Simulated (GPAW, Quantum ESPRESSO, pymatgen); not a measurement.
**Which functional reproduces the cell of WC?**

A determination of WC (doi:10.1063/1.3481667, 2010; from the Crystallography Open Database) has the symmetry P-6m2 by its coordinates and, in the standard setting, a = 2.9059 Å, c = 2.8377 Å, at 300 K. Of 2 other database entries left by a screen for date, conditions and known doubts (one for each paper, copies merged, outliers from papers on other subjects dropped), 2 agree within 0.3 % on the edges; their volumes differ by -0.5 to 0.0 %. The calculations give a static lattice, without the thermal and zero-point expansion that the measured cell holds, so a cell somewhat smaller than measured can be the better one. The base settings aren't converged: a higher cutoff moves the PBE volume by +0.7 %. How near does each level of theory come, and at what cost?

Program: Quantum ESPRESSO 7.5. Level of theory: plane-wave DFT, scalar-relativistic, without spin-orbit coupling; levels PBE, LDA, vdW-DF-cx, rVV10, rev-vdW-DF2 and PBE-D3(BJ), program as each step says. Results are calculated unless marked as measured.

This is a report of a sequence of runs, with most program output left out.

## Step 1: The starting structure

It takes space group P-6m2 (No. 187, hexagonal). The conventional cell has a = 2.906 Å, b = 2.906 Å, c = 2.838 Å, α = 90.00°, β = 90.00°, γ = 120.00°. Nearest to W lie 6 C at 2.20 Å. Nearest to C lie 6 W at 2.20 Å. Farther neighbours are not listed.

## Step 2: PBE, the base run (Quantum ESPRESSO, GBRV 1.5 ultrasoft)

PBE is the base level; it sets the cell against which the other runs are read. The cutoff is 544 eV.

File pw.in:

```
&control
  calculation = 'vc-relax'
  pseudo_dir = './'
  outdir = './tmp'
  disk_io = 'none'
  tstress = .true.
  tprnfor = .true.
  forc_conv_thr = 3.89e-04
  etot_conv_thr = 1.0e-4
  nstep = 60
/
&system
  ibrav = 0
  nat = 2
  ntyp = 2
  ecutwfc = 40
  ecutrho = 240
  occupations = 'smearing'
  smearing = 'fd'
  degauss = 0.00367
/
&electrons
  conv_thr = 1.0e-08
  mixing_beta = 0.4
  electron_maxstep = 120
/
&ions
/
&cell
  press_conv_thr = 0.15
/
ATOMIC_SPECIES
  W 183.840 w_pbe_v1.2.uspp.F.UPF
  C 12.011 c_pbe_v1.2.uspp.F.UPF
CELL_PARAMETERS angstrom
  2.90590000 0.00000000 0.00000000
  -1.45295000 2.51658322 0.00000000
  0.00000000 0.00000000 2.83767000
ATOMIC_POSITIONS crystal
  W 0.00000000 0.00000000 0.00000000
  C 0.66666667 0.33333333 0.50000000
K_POINTS automatic
  13 13 12 0 0 0
```

Launch:

```console
$ OMP_NUM_THREADS=1 mpirun -n 4 pw.x -nk 4 -in pw.in > pw.x.log
```

The job ended after 25 s (4 MPI ranks of Arm Neoverse V1, shared host; peak memory 0.3 GiB; 98 s of CPU time).

Relaxation path:

```csv
step,energy less that of the first step (eV),largest force (eV/Å),volume (Å³)
1,0.0000,0.0000,20.75
2,0.0001,0.0000,21.13
3,-0.0020,0.0000,20.94
4,-0.0021,0.0000,20.94
5,-0.0021,0.0000,20.94
6,-0.0055,0.0000,20.94
```

```csv
"conventional cell, symmetrised",before,after,change
a (Å),2.906,2.916,+0.4 %
b (Å),2.906,2.916,+0.4 %
c (Å),2.838,2.843,+0.2 %
volume (Å³/atom),10.38,10.47,+0.9 %
```

The relaxed structure:

```
CELL_PARAMETERS angstrom
2.91627 0.00000 0.00000
-1.45814 2.52556 0.00000
0.00000 0.00000 2.84251
ATOMIC_POSITIONS crystal
W 0.00000 0.00000 0.00000
C 0.66667 0.33333 0.50000
```

Quantum ESPRESSO ends a cell relaxation with one calculation on a basis chosen anew, whose energy isn't comparable with those of the walk. The program keeps the symmetry of the start, so no distortion to lower symmetry was tested.

Conventional cell: a = 2.9163 Å (+0.36 %), c = 2.8425 Å (+0.17 %); volume 10.468 Å³ an atom.

PBE: volume error +0.9 %.

## Step 3: LDA

The local density approximation comes next; it usually gives cells that are too small.

Edit pw.in of step 2 so:

```diff
@@ -32,4 +32,4 @@
 ATOMIC_SPECIES
-  W 183.840 w_pbe_v1.2.uspp.F.UPF
-  C 12.011 c_pbe_v1.2.uspp.F.UPF
+  W 183.840 w_lda_v1.2.uspp.F.UPF
+  C 12.011 c_lda_v1.2.uspp.F.UPF
 CELL_PARAMETERS angstrom
```

Elapsed: 24 s, on 4 MPI ranks; peak memory 0.3 GiB; 95 s of CPU time.

Conventional cell: a = 2.8800 Å (-0.89 %), c = 2.8089 Å (-1.02 %); volume 10.088 Å³ an atom.

LDA: volume error -2.8 %, against +0.9 % for PBE; the edges move by 1.24 % at most.

## Step 4: vdW-DF-cx

vdW-DF-cx is a nonlocal functional that holds dispersion in the density itself; it runs on the PBE potentials.

Edit pw.in of step 3 so:

```diff
@@ -20,2 +20,3 @@
   degauss = 0.00367
+  input_dft = 'vdw-df-cx'
 /
@@ -32,4 +33,4 @@
 ATOMIC_SPECIES
-  W 183.840 w_lda_v1.2.uspp.F.UPF
-  C 12.011 c_lda_v1.2.uspp.F.UPF
+  W 183.840 w_pbe_v1.2.uspp.F.UPF
+  C 12.011 c_pbe_v1.2.uspp.F.UPF
 CELL_PARAMETERS angstrom
```

Wall time 41 s (4 MPI ranks); peak memory 0.33 GiB; 2.7 min of CPU time.

Conventional cell: a = 2.8987 Å (-0.25 %), c = 2.8309 Å (-0.24 %); volume 10.300 Å³ an atom.

vdW-DF-cx: volume error -0.7 %, against +0.9 % for PBE; the edges move by 0.60 % at most.

## Step 5: rVV10

rVV10 joins a stiff exchange to a nonlocal correlation term; it runs on the PBE potentials.

Edit pw.in of step 4 so:

```diff
@@ -20,3 +20,3 @@
   degauss = 0.00367
-  input_dft = 'vdw-df-cx'
+  input_dft = 'rvv10'
 /
```

It took 28 s on 4 MPI ranks; peak memory 0.33 GiB; 1.9 min of CPU time.

Conventional cell: a = 2.9327 Å (+0.92 %), c = 2.8606 Å (+0.81 %); volume 10.654 Å³ an atom.

rVV10: volume error +2.7 %, against +0.9 % for PBE; the edges move by 0.64 % at most.

## Step 6: rev-vdW-DF2

rev-vdW-DF2 pairs the second vdW-DF kernel with a softer exchange; it runs on the PBE potentials.

Edit pw.in of step 5 so:

```diff
@@ -20,3 +20,3 @@
   degauss = 0.00367
-  input_dft = 'rvv10'
+  input_dft = 'vdw-df2-b86r'
 /
```

The job ended after 40 s (4 MPI ranks; peak memory 0.33 GiB; 2.7 min of CPU time).

Conventional cell: a = 2.9081 Å (+0.07 %), c = 2.8378 Å (0.00 %); volume 10.392 Å³ an atom.

rev-vdW-DF2: volume error +0.2 %, against +0.9 % for PBE; the edges move by 0.28 % at most.

## Step 7: PBE (GPAW)

PBE is run once more in GPAW, as an independent check.

An ASE script drives it: GPAW 26.7.0, plane waves to 700 eV, k-mesh 13×13×12, Fermi–Dirac 0.05 eV, symmetry fixed, BFGS on atoms and cell to 0.01 eV/Å.

Launch:

```console
$ OMP_NUM_THREADS=1 mpirun -n 4 gpaw python run.py > run.log
```

Conventional cell: a = 2.9216 Å (+0.54 %), c = 2.8461 Å (+0.30 %); volume 10.519 Å³ an atom.

PBE (GPAW): volume error +1.4 %, against +0.9 % for PBE; the edges move by 0.18 % at most.

## Step 8: PBE-D3(BJ)

Semilocal functionals miss long-range dispersion, so an attractive term is added, which should shrink the cell.

Edit pw.in of step 6 so:

```diff
@@ -20,3 +20,5 @@
   degauss = 0.00367
-  input_dft = 'vdw-df2-b86r'
+  vdw_corr = 'dft-d3'
+  dftd3_version = 4
+  dftd3_threebody = .false.
 /
```

Launch:

```console
$ OMP_NUM_THREADS=1 mpirun -n 4 pw.x -nk 4 -in pw.in > pw.x.log
```

The job ended after 25 s (4 MPI ranks; peak memory 0.33 GiB; 99 s of CPU time).

Conventional cell: a = 2.8971 Å (-0.30 %), c = 2.8283 Å (-0.33 %); volume 10.279 Å³ an atom.

PBE-D3(BJ): volume error -0.9 %, against +0.9 % for PBE; the edges move by 0.66 % at most.

## Step 9: Side by side

```csv
run,Δa (%),Δc (%),c/a,ΔV (%),wall time
PBE,+0.36,+0.17,0.9747,+0.9,25 s
LDA,-0.89,-1.02,0.9753,-2.8,24 s
vdW-DF-cx,-0.25,-0.24,0.9766,-0.7,41 s
rVV10,+0.92,+0.81,0.9754,+2.7,28 s
rev-vdW-DF2,+0.07,0.00,0.9758,+0.2,40 s
PBE (GPAW),+0.54,+0.30,0.9742,+1.4,–
PBE-D3(BJ),-0.30,-0.33,0.9763,-0.9,25 s
```

The measured c/a is 0.9765. Quantum ESPRESSO times are on 4 MPI ranks of Arm Neoverse V1, shared host.

## Step 10: Results

```yaml
measured_volume: 10.376 Å³ an atom
range_over_the_levels_shown_base_settings: -2.8 to +2.7 %
a_rev_vdw_df2: 2.9081 Å (measured 2.9059 Å)
c_rev_vdw_df2: 2.8378 Å (measured 2.8377 Å)
```

Among the levels shown here at base settings, second runs of a level in another program or with other potentials apart, nearest the measured volume is rev-vdW-DF2 (+0.2 %) and furthest LDA (-2.8 %). Thermal and zero-point motion add to the measured volume, from a few tenths of a percent in stiff or open networks to a few percent in soft salts, soft metals and crystals of the lightest elements, and a static lattice lacks it, so the fair target lies somewhat below the measured value, by an amount that wasn't calculated. The other entries differ from the reference by up to 0.5 % in volume. The order among levels that lie close together is therefore not settled, and convergence was looked at for the base level at most. LDA and PBE bracket the measured volume, as they mostly do. Dispersion changes the volume by -1.8 points in PBE-D3(BJ). PBE (GPAW) lands +0.5 points from the PBE run in Quantum ESPRESSO; its own cutoff and mesh weren't tested, and the base cutoff isn't converged. A further PBE run with a higher cutoff moved an edge by 0.26 % and the volume by +0.7 %, so the base settings aren't converged to better than that, and agreement or rank within it isn't safe. No run shown here has spin-orbit coupling, which can matter for elements this heavy. Among the Quantum ESPRESSO levels shown, wall times run from 24 s (LDA) to 41 s (vdW-DF-cx); they depend on the number of relaxation steps and on a shared host as well as on the functional. The series held 12 more runs that this account leaves out, of which 2 used unsound settings on purpose. Further levels at base settings are among them, so «nearest», «furthest» and the ranges hold for the levels shown alone.

[Logs are printed without paths, hosts, clocks, repeated set-up lines and the standing remarks that a program may print on its own settings, such as how far it seeks lower states.]

[Hosts, paths, dates, database ids (printed as entryN), source tags and the programs' standing remarks are cut or masked in the printed files.]

[Quantum ESPRESSO's closing line is left out.]
